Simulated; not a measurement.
# The vacancy V_Li in LiF (Fm-3m) at charge −1

How does the lattice of LiF (Fm-3m) respond to V_Li at charge −1, and which states lie at the filling edge? The model is a cell of 64 host atoms with 1 Li taken out.

Method: plane-wave PAW DFT, PBEsol; relaxation and single points of a defect supercell at fixed charge in a uniform background.

## 1. The structure

The cell holds 63 atoms: 31 Li and 32 F. Its edges and angles: a = 8.013 Å, b = 8.013 Å, c = 8.013 Å, α = 90.0°, β = 90.0°, γ = 90.0°. It derives from LiF (space group Fm-3m). Nearest the centre at fractional (0.500, 0.500, 0.500): F31 at 2.00 Å, F62 at 2.00 Å, F61 at 2.00 Å, F60 at 2.00 Å, F53 at 2.00 Å, F46 at 2.00 Å, Li19 at 2.83 Å, Li12 at 2.83 Å. The cell carries charge −1.

Coordinates:

```xyz
63
Lattice="8.0132 0.0000 0.0000 0.0000 8.0132 0.0000 0.0000 0.0000 8.0132" Properties=species:S:1:pos:R:3 pbc="T T T"
Li    0.0000    0.0000    0.0000
Li    0.0000    2.0033    2.0033
Li    2.0033    0.0000    2.0033
Li    2.0033    2.0033    0.0000
F     0.0000    0.0000    2.0033
F     0.0000    2.0033    0.0000
F     2.0033    0.0000    0.0000
F     2.0033    2.0033    2.0033
Li    0.0000    0.0000    4.0066
Li    0.0000    2.0033    6.0099
Li    2.0033    0.0000    6.0099
Li    2.0033    2.0033    4.0066
F     0.0000    0.0000    6.0099
F     0.0000    2.0033    4.0066
F     2.0033    0.0000    4.0066
F     2.0033    2.0033    6.0099
Li    0.0000    4.0066    0.0000
Li    0.0000    6.0099    2.0033
Li    2.0033    4.0066    2.0033
Li    2.0033    6.0099    0.0000
F     0.0000    4.0066    2.0033
F     0.0000    6.0099    0.0000
F     2.0033    4.0066    0.0000
F     2.0033    6.0099    2.0033
Li    0.0000    4.0066    4.0066
Li    0.0000    6.0099    6.0099
Li    2.0033    4.0066    6.0099
Li    2.0033    6.0099    4.0066
F     0.0000    4.0066    6.0099
F     0.0000    6.0099    4.0066
F     2.0033    4.0066    4.0066
F     2.0033    6.0099    6.0099
Li    4.0066    0.0000    0.0000
Li    4.0066    2.0033    2.0033
Li    6.0099    0.0000    2.0033
Li    6.0099    2.0033    0.0000
F     4.0066    0.0000    2.0033
F     4.0066    2.0033    0.0000
F     6.0099    0.0000    0.0000
F     6.0099    2.0033    2.0033
Li    4.0066    0.0000    4.0066
Li    4.0066    2.0033    6.0099
Li    6.0099    0.0000    6.0099
Li    6.0099    2.0033    4.0066
F     4.0066    0.0000    6.0099
F     4.0066    2.0033    4.0066
F     6.0099    0.0000    4.0066
F     6.0099    2.0033    6.0099
Li    4.0066    4.0066    0.0000
Li    4.0066    6.0099    2.0033
Li    6.0099    4.0066    2.0033
Li    6.0099    6.0099    0.0000
F     4.0066    4.0066    2.0033
F     4.0066    6.0099    0.0000
F     6.0099    4.0066    0.0000
F     6.0099    6.0099    2.0033
Li    4.0066    6.0099    6.0099
Li    6.0099    4.0066    6.0099
Li    6.0099    6.0099    4.0066
F     4.0066    4.0066    6.0099
F     4.0066    6.0099    4.0066
F     6.0099    4.0066    4.0066
F     6.0099    6.0099    6.0099
```

Known beforehand: the electronic dielectric constant, 2.09, and the static one, 9.46, from a response run on this crystal (DFPT, PBEsol) at that run's own cell.

The cell's shortest repeat is 8.0 Å.

## 2. Relaxation, PBEsol

Random displacements of about 0.05 Å break the site symmetry at the start, so that the relaxation can reach a distorted minimum if there is one. Forces are taken at one point at (¼, ¼, ¼). The cell holds 1 electron more than the neutral one, with a uniform background that keeps it neutral on the whole.

qm1.relax/input.yaml

```yaml
crystal:
  lattice:
    - [4.0065877, 0.0, 0.0]
    - [0.0, 4.0065877, 0.0]
    - [0.0, 0.0, 4.0065877]
  atoms:
    - { symbol: Li, position: [0.0, 0.0, 0.0] }
    - { symbol: Li, position: [0.0, 0.5, 0.5] }
    - { symbol: Li, position: [0.5, 0.0, 0.5] }
    - { symbol: Li, position: [0.5, 0.5, 0.0] }
    - { symbol: F, position: [0.0, 0.0, 0.5] }
    - { symbol: F, position: [0.0, 0.5, 0.0] }
    - { symbol: F, position: [0.5, 0.0, 0.0] }
    - { symbol: F, position: [0.5, 0.5, 0.5] }
  supercell: [2, 2, 2]
  defects: [{ vacancy: 56 }]
total_charge: -1
basis:
  ecutwfc: 420
  xc_grid: 2
hamiltonian:
  xc: pbesol
  pseudopotentials: { kind: paw, paw: { folder: soft_1 }, xc_functional: pbe }
kpoints:
  mp_grid: { grid: [1, 1, 1], shift: [0.25, 0.25, 0.25] }
scf:
  occupations: { method: fixed }
  max_iter: 60
output:
  forces: true
  charged_corrections: { epsilon: 2.09, static_epsilon: 9.46 }
relax:
  f_tol: 0.02
  max_steps: 80
  random_displacement: { amplitude: 0.05, seed: 3710 }
checkpoint:
  write: "../qm1.relax.run"
  compress: false
  write_wavefunctions: true
  write_every: 100000
```

Started as:

```
dft run input.yaml --threads 4 --pin off --max-ram 7536MiB --backend cpu --events-out ev --progress --plain --runs-dir out
```

Numbers of over 12 decimals in the logs are rounded to 6 here.

The program printed:

```text
[... repeated set-up lines and file paths are left out, and long positions are rounded to six places ...]
Engine: dft, aarch64-unknown-linux-gnu
Pseudopotentials: kind: paw
Pseudopotential: Li, paw, valence charge 3, recommended cutoff 420 eV (normal), soft_1/Li.paw
Pseudopotential: F, paw, valence charge 7, recommended cutoff 420 eV (normal), soft_1/F.paw
Functional definition: PBEsol
  exchange = pbesol_x
  correlation = pbesol_c
Crystal: 63 atoms, lattice volume = 514.534 Å³
Basis set: ecut = 420 eV, 10059 PW (Γ), exchange–correlation on 108×108×108 points (8 copies of the dense FFT grid, shifted against one another)
Bands: 222, of which v1, the nominal top of the filled ones, is band 159 counted from 1 (158 counted from 0)
Symmetry: 1 space group operations
k-points: 1
Non-local potential: Li, projectors of the file, l = 0: 3, l = 1: 2, l = 2: 1
Non-local potential: F, projectors of the file, l = 0: 2, l = 1: 2, l = 2: 1
PAW form: soft (Blöchl's): semilocal exchange-correlation on the pseudo side does not see the compensation charge
PAW frozen core: F, regenerated for the run's functional, and the local potential with it (the file was generated under x = pbe(κ = 0.804, μ = 0.219515), c = pbe(β = 0.066725))
PAW one-centre angular grid: Li, 110 points (default); XC on 64 Gauss nodes
PAW one-centre angular grid: F, 110 points (default); XC on 64 Gauss nodes
Initial density: superposition of atomic densities (chi_scale 0.1, normalization cell, long waves kept (reshape's long-wave potential 0.30 eV rms))
Initial wavefunctions: pseudopotential atomic-orbital guess
Functional: x = pbesol(κ = 0.804, μ = 0.123457), c = pbesol(β = 0.046)
SCF iter   1: F=—  HF=-31996.657717 eV  |F-HF|=—  |Δ(HF+E_count)|=         —  Δρ=6.54e-2  dr2=1.32e1  ethr=3.10e-3  ⟨swp⟩=5.0  Hψ=727  notcnv=0  defer=56
preconditioner: auto → Resta (q_TF=auto, 2.518 Å⁻¹)  ε∞=2.8  [insulator: Δε(μ)=7.196 eV  Ē_g=19.725 eV  n_scr=146 (ndim 8)  ℏωp=26.2 eV  f_vac=0.000  ε∞_Penn≈2.8]
SCF iter   2: F=—  HF=-31997.288901 eV  |F-HF|=—  |Δ(HF+E_count)|=   6.31e-1  Δρ=3.30e-2  dr2=3.17e0  ethr=3.10e-3  ⟨swp⟩=2.0  Hψ=309  notcnv=0  defer=56
SCF iter   3: F=—  HF=-31998.014346 eV  |F-HF|=—  |Δ(HF+E_count)|=   7.25e-1  Δρ=1.34e-2  dr2=6.31e-1  ethr=9.97e-4  ⟨swp⟩=2.0  Hψ=188  notcnv=0  defer=59
SCF iter   4: F=—  HF=-31998.117191 eV  |F-HF|=—  |Δ(HF+E_count)|=   1.03e-1  Δρ=2.35e-3  dr2=1.40e-2  ethr=1.98e-4  ⟨swp⟩=2.0  Hψ=266  notcnv=0  defer=59
SCF iter   5: F=—  HF=-31998.128038 eV  |F-HF|=—  |Δ(HF+E_count)|=   1.08e-2  Δρ=1.50e-3  dr2=6.59e-3  ethr=4.40e-6  ⟨swp⟩=2.0  Hψ=334  notcnv=0  defer=61
SCF iter   6: F=—  HF=-31998.128580 eV  |F-HF|=—  |Δ(HF+E_count)|=   5.42e-4  Δρ=1.76e-4  dr2=1.08e-4  ethr=2.07e-6  ⟨swp⟩=2.0  Hψ=270  notcnv=0  defer=61
SCF iter   7: F=—  HF=-31998.128708 eV  |F-HF|=—  |Δ(HF+E_count)|=   1.28e-4  Δρ=6.93e-5  dr2=1.77e-5  ethr=3.40e-8  ⟨swp⟩=2.0  Hψ=294  notcnv=0  defer=61
SCF iter   8: F=-31998.128712 eV  HF=-31998.128714 eV  |F-HF|=1.28e-6  |Δ(HF+E_count)|=   5.48e-6  Δρ=3.63e-5  dr2=4.66e-6  ethr=3.14e-9  ⟨swp⟩=4.0  Hψ=584  notcnv=0
SCF 1 converged in 8 iterations: F = -31998.128712 eV  dr2 = 4.66e-6
  greatest PAW one-centre occupation: 1.000 electrons in one spin orbital (limit 2), on the Li atom at site 35 (counted from 0), in its partial waves of l = 0
relax step   1: F+E_penalty+E_count = -31998.12871248 eV  Δ(F+E_penalty+E_count) = +0.000e0 eV  max|allowed force component| = 1.210e0 eV/Å  Δτ_max = 0.0000 Å  (8 SCF iters, dr2 threshold 1.00e-5 eV, accepted)
[... the SCF cycles and remarks between the steps are left out from here to the last step ...]
relax step   2: F+E_penalty+E_count = -31998.92389968 eV  Δ(F+E_penalty+E_count) = -7.952e-1 eV  max|allowed force component| = 4.404e-1 eV/Å  Δτ_max = 0.1057 Å  (5 SCF iters, dr2 threshold 9.16e-5 eV, accepted)
relax step   3: F+E_penalty+E_count = -31999.26474454 eV  Δ(F+E_penalty+E_count) = -3.408e-1 eV  max|allowed force component| = 9.575e-3 eV/Å  Δτ_max = 0.1050 Å  (6 SCF iters, dr2 threshold 1.21e-5 eV, accepted)
iter 1 solved again at ethr=1.48e-9 eV; its pass at ethr=3.10e-3 eV (dr2=4.69e-6 eV) is discarded
SCF iter   1: F=—  HF=-31999.264522 eV  |F-HF|=—  |Δ(HF+E_count)|=         —  Δρ=4.24e-5  dr2=4.70e-6  ethr=1.48e-9  ⟨swp⟩=1.0  Hψ=536  notcnv=0  defer=55
SCF iter   2: F=—  HF=-31999.264747 eV  |F-HF|=—  |Δ(HF+E_count)|=   2.25e-4  Δρ=1.96e-5  dr2=1.17e-6  ethr=1.48e-9  ⟨swp⟩=2.0  Hψ=328  notcnv=0  defer=61
SCF iter   3: F=—  HF=-31999.264747 eV  |F-HF|=—  |Δ(HF+E_count)|=   1.49e-8  Δρ=6.06e-6  dr2=1.58e-7  ethr=3.67e-10  ⟨swp⟩=2.0  Hψ=290  notcnv=0  defer=61
SCF iter   4: F=-31999.264748 eV  HF=-31999.264748 eV  |F-HF|=7.44e-8  |Δ(HF+E_count)|=   1.84e-7  Δρ=3.02e-6  dr2=5.16e-8  ethr=3.14e-11  ⟨swp⟩=3.0  Hψ=544  notcnv=0
SCF 4 converged in 4 iterations: F = -31999.264748 eV  dr2 = 5.16e-8
relax step   4: F+E_penalty+E_count = -31999.26474766 eV  Δ(F+E_penalty+E_count) = -3.123e-6 eV  max|allowed force component| = 9.604e-3 eV/Å  Δτ_max = 0.0000 Å  (4 SCF iters, accepted)
NSCF: frozen V_eff on 1 k-points
the band table was solved once a step of the walk had ended and its energy, with any forces and stress, was formed, with the checks that follow a solve (1054 applications of the Hamiltonian). They found nothing against the state; [...]
SCF converged after 4 iterations
Free energy (F): -31999.264748 eV
Harris-Foulkes:  -31999.264748 eV  (|F-HF|=7.44e-8)
Internal energy: -31999.264748 eV  (E = F + TS)
E sigma→0 (E₀):  -31999.264748 eV
Fermi energy:    0.945259 eV
--- Per-component energies (eV) ---
  E_band       = -3688.098537
  E_kinetic    = 6893.790098
  E_local      = -20868.038096  (includes V_loc(G=0)·N_el)
  E_nonlocal   = 2202.750329
  E_hartree    = 7237.173800
  E_xc         = -2744.607074
  E_vxc        = -3545.647641  (∫ρ·V_xc dr)
  E_paw        = -7047.911956  (= ΣΔE_a)
  E_vpaw       = -2845.328672  (= ΣTr[D̂ρ^β])
  E_aug_tail   = 0.030941  (compensation charges beyond the density's cutoff)
  E_ewald      = -17673.810955
  E_core_change = 1.358165  (= ΣΔE_core)
  E_smearing   = -0.000000  (= −TS)
  E_closure    = 0.000000  (closes the sum)
  E_deformation_potential = -15.464402  (in the stress; not in F)
  Σ components = -31999.264748   (vs F -31999.264748, Δ=0.00e0)
--- Forces (eV/Å), atoms counted from 1 ---
  atom   1  Li     0.00082017     0.00156834     0.00104011
  atom   2  Li    -0.00337928    -0.00419341    -0.00123209
  [... 9 atoms left out ...]
  atom  12  Li    -0.00906314    -0.00220862    -0.00060653
  [... 6 atoms left out ...]
  atom  19  Li    -0.00288021    -0.00118529    -0.00404496
  [... 11 atoms left out ...]
  atom  31  F      0.00790798    -0.00013747     0.00055927
  [... 10 atoms left out ...]
  atom  42  Li    -0.00554330     0.00288203     0.00701424
  [... 1 atom left out ...]
  atom  44  Li    -0.00545439    -0.00161022    -0.00228319
  [... 1 atom left out ...]
  atom  46  F      0.00245866     0.00509781     0.00036849
  [... 6 atoms left out ...]
  atom  53  F      0.00067016    -0.00110681     0.00713231
  [... 6 atoms left out ...]
  atom  60  F      0.00238401    -0.00137522    -0.00662276
  atom  61  F      0.00332088    -0.00799837    -0.00107581
  atom  62  F     -0.00455361     0.00138175     0.00192002
  [... 1 atom left out ...]
  max |Σ_I F_I| component: 1.22e-4 eV/Å
--- Charged-cell corrections in eV (Makov–Payne, q = -1.000 e, ε = 9.460) ---
  F (periodic)     = -31999.264748  (uncorrected; the corrections below are reported, never added to it)
  E_corr1          = +0.269483  (monopole, q²α_M/2εL)
  F Makov-Payne    = -31998.995265  (F + E_corr1; no measured alignment; for a localised charge, not one spread in a band: unchecked)
  no potential alignment in this run, which stands beside a crystal: run the host's input off dft write-host-input, and read the two finished runs by dft place-levels (neither reads a slab, a wire or a sheet, whose cell leaves a vacuum)
--- Band table (eV) ---
  k-point 0: bands = ["-39.4487", "-39.4315", "-39.4312", "-39.4311", [... 214 left out ...] "17.8616", "18.4433", "18.4456", "18.6325"]
--- Relaxed structure (4 steps of the walk, 4 accepted, 0 SCFs on fresh bases) ---
  F+E_penalty+E_count = -31999.26474766 eV   max|allowed force component| = 9.604e-3 eV/Å
  atoms:
    - { symbol: Li, position: [-0.000955, -0.000398, 0.000502] }
    - { symbol: Li, position: [-0.000695, 0.251853, 0.252560] }
    [... 9 atoms left out ...]
    - { symbol: Li, position: [0.257063, 0.257323, 0.500596] }
    [... 6 atoms left out ...]
    - { symbol: Li, position: [0.256700, 0.499800, 0.258223] }
    [... 11 atoms left out ...]
    - { symbol: F, position: [0.235244, 0.499688, 0.500586] }
    [... 10 atoms left out ...]
    - { symbol: Li, position: [0.499414, 0.256945, 0.742775] }
    [... 1 atom left out ...]
    - { symbol: Li, position: [0.742094, 0.257136, 0.500638] }
    [... 1 atom left out ...]
    - { symbol: F, position: [0.499223, 0.235894, 0.500466] }
    [... 6 atoms left out ...]
    - { symbol: F, position: [0.498991, 0.499769, 0.236662] }
    [... 6 atoms left out ...]
    - { symbol: F, position: [0.499117, 0.499663, 0.764412] }
    - { symbol: F, position: [0.499045, 0.763677, 0.500667] }
    - { symbol: F, position: [0.762939, 0.499716, 0.500562] }
    [... 1 atom left out ...]
```

The job ended after 21 s (4 threads of Arm Neoverse V1, shared host; peak memory 0.91 GiB; 74 s of CPU time).

Step by step:

```
step  energy less that of the first step (eV)  largest force component (eV/Å)
   1                                   0.0000                          1.2104
   2                                  -0.7952                          0.4404
   3                                  -1.1360                          0.0096
   4                                  -1.1360                          0.0096
```

The atoms that moved most (Å, from the sites as typed, ahead of the random displacement, the mean shift of all atoms taken out):

```
atom      dx      dy      dz  length
 F61  -0.001   0.112   0.001   0.112
 F53  -0.001   0.001  -0.111   0.111
 F31  -0.111   0.000   0.000   0.111
 F60   0.000   0.000   0.111   0.111
 F62   0.111   0.000   0.000   0.111
 F46   0.001  -0.111  -0.001   0.111
Li51  -0.063   0.000   0.063   0.089
Li12   0.064   0.061   0.000   0.088
```

The largest force component ends at 0.0096 eV/Å, within the tolerance of 0.02 eV/Å. The energy fell by 1.14 eV, counted from the randomly displaced start.

The atoms nearest to the centre after the run:

```
atom  distance (Å)
 F62         2.107
 F53         2.110
 F61         2.113
 F46         2.116
 F60         2.119
 F31         2.122
Li51         2.736
Li59         2.741
Li50         2.743
Li58         2.745
Li34         2.745
Li44         2.748
Li19         2.749
Li28         2.749
Li57         2.750
Li12         2.752
```

[end of part 1 of 2]

[Logs are printed without paths, hosts, clocks, repeated set-up lines and the standing remarks that a program may print on its own settings, such as how far it seeks lower states.]

[Hosts, paths, dates, database ids (printed as entryN), source tags and the programs' standing remarks are cut or masked in the printed files.]

[A defect's name tells the site on which it was built; relaxed atoms can leave that site.]

[For some hosts the program warned that the k-mesh of the response run may be too coarse for force constants and the static dielectric constant; such warnings are not shown here.]
